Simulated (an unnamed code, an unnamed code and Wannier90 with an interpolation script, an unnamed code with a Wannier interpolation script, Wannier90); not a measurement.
Related calculations, starting from SnO2 (Cassiterite).

It takes space group P4_2/mnm (No. 136, tetragonal). Conventional cell: a = 4.738 Å, b = 4.738 Å, c = 3.187 Å, α = 90.00°, β = 90.00°, γ = 90.00°. Nearest to Sn lie 6 O at 2.05 to 2.06 Å. Nearest to O lie 3 Sn at 2.05 to 2.06 Å. Farther neighbours and most contacts between anions are not listed.

```xyz
6
Lattice="4.7380 0.0000 0.0000 0.0000 4.7380 0.0000 0.0000 0.0000 3.1865" Properties=species:S:1:pos:R:3 pbc="T T T"
Sn    0.0000    0.0000    0.0000
Sn    2.3690    2.3690    1.5933
O     1.4502    1.4502    0.0000
O     0.9188    3.8192    1.5933
O     3.2878    3.2878    0.0000
O     3.8192    0.9188    1.5933
```

Geometry: measured cell, hydrostatic strain, ions relaxed with LDA. The runs that relaxed it are not among those shown. PAW set soft_2, made with PBE.

Wannier-interpolated G0W0 bands on LDA under hydrostatic strain (4×4×6 mesh, 240 empty bands, screening to 130 eV); levels count from the valence top. The strain is equal on all axes where it is called hydrostatic, and the count of bands follows a fixed energy. Program: unnamed code.

| run | strain (%) | LDA gap (eV) | G0W0 gap (eV) |
| --- | --- | --- | --- |
| -2 % | -2 | 1.821 | 3.696 |
| -1 % | -1 | 1.458 | 3.226 |
| +0 % | 0 | 1.112 | 2.767 |
| +2 % | 2 | 0.481 | 1.858 |

Fit the last column against the strain by a straight line and predict the withheld run, +1 % (strain = 1). How good is the prediction?

Least squares: the means are x = -0.25 and y = 2.887 eV; Σ(x − x̄)(y − ȳ) = -4.015 and Σ(x − x̄)² = 8.75, so the slope is -0.4589.

G0W0: 2.772 −0.4589 x eV, with an r.m.s. residual of 0.005 eV. It predicts 2.313 eV; the run gave 2.317 eV, a miss of +0.004 eV, 0 % of the range of the series. The prediction is good.

The slopes are −334 (LDA) and −459 (G0W0) meV per % of length; a third of that, times 100, is the volume deformation potential of the gap, -15.3 eV in G0W0.

Limits: not at the basis limit; no spin-orbit coupling; coarse k mesh.

Wall times in the study that this comes from, which may hold more runs than are used here (LDA, SnO2, 6 atoms), on shared hosts:

| program | run | k-mesh | cutoff | empty bands | screening cutoff | frequencies | hardware | runs | wall time |
| --- | --- | --- | --- | --- | --- | --- | --- | --- | --- |
| unnamed code | SCF and bands | 4×4×6 | 420 eV | – | – | – | 14 threads of Arm Neoverse V2 | 5 | 2.5 to 2.9 s each |
| unnamed code | SCF and Wannier overlaps | 4×4×6 | 420 eV | – | – | – | 14 threads of Arm Neoverse V2 | 6 | 9.4 to 11 s each |
| unnamed code | G0W0 | 4×4×6 | 420 eV | 240 | 130 eV | contour deformation | 14 threads of Arm Neoverse V2 | 1 | 2.8 min |
| unnamed code | G0W0 | 4×4×6 | 420 eV | 248 | 130 eV | contour deformation | 14 threads of Arm Neoverse V2 | 1 | 2.7 min |
| unnamed code | G0W0 | 4×4×6 | 420 eV | 233 | 130 eV | contour deformation | 14 threads of Arm Neoverse V2 | 1 | 2.7 min |
| unnamed code | G0W0 | 4×4×6 | 420 eV | 255 | 130 eV | contour deformation | 14 threads of Arm Neoverse V2 | 1 | 3.5 min |
| unnamed code | G0W0 | 4×4×6 | 420 eV | 226 | 130 eV | contour deformation | 14 threads of Arm Neoverse V2 | 1 | 2.7 min |

Each time is that of one step. Some steps read the files of earlier runs, which need not all be listed here.

[Paths, hosts, dates, memory and timing lines, banners, echoed tables and standing remarks are left out of the program output.]

[Logs are printed without paths, hosts, clocks, repeated set-up lines and the standing remarks that a program may print on its own settings, such as how far it seeks lower states.]

[Runs of the session that timed out or met a known fault of the program may be left out.]

[Hosts, paths, dates, database ids (printed as entryN), source tags and the programs' standing remarks are cut or masked in the printed files.]
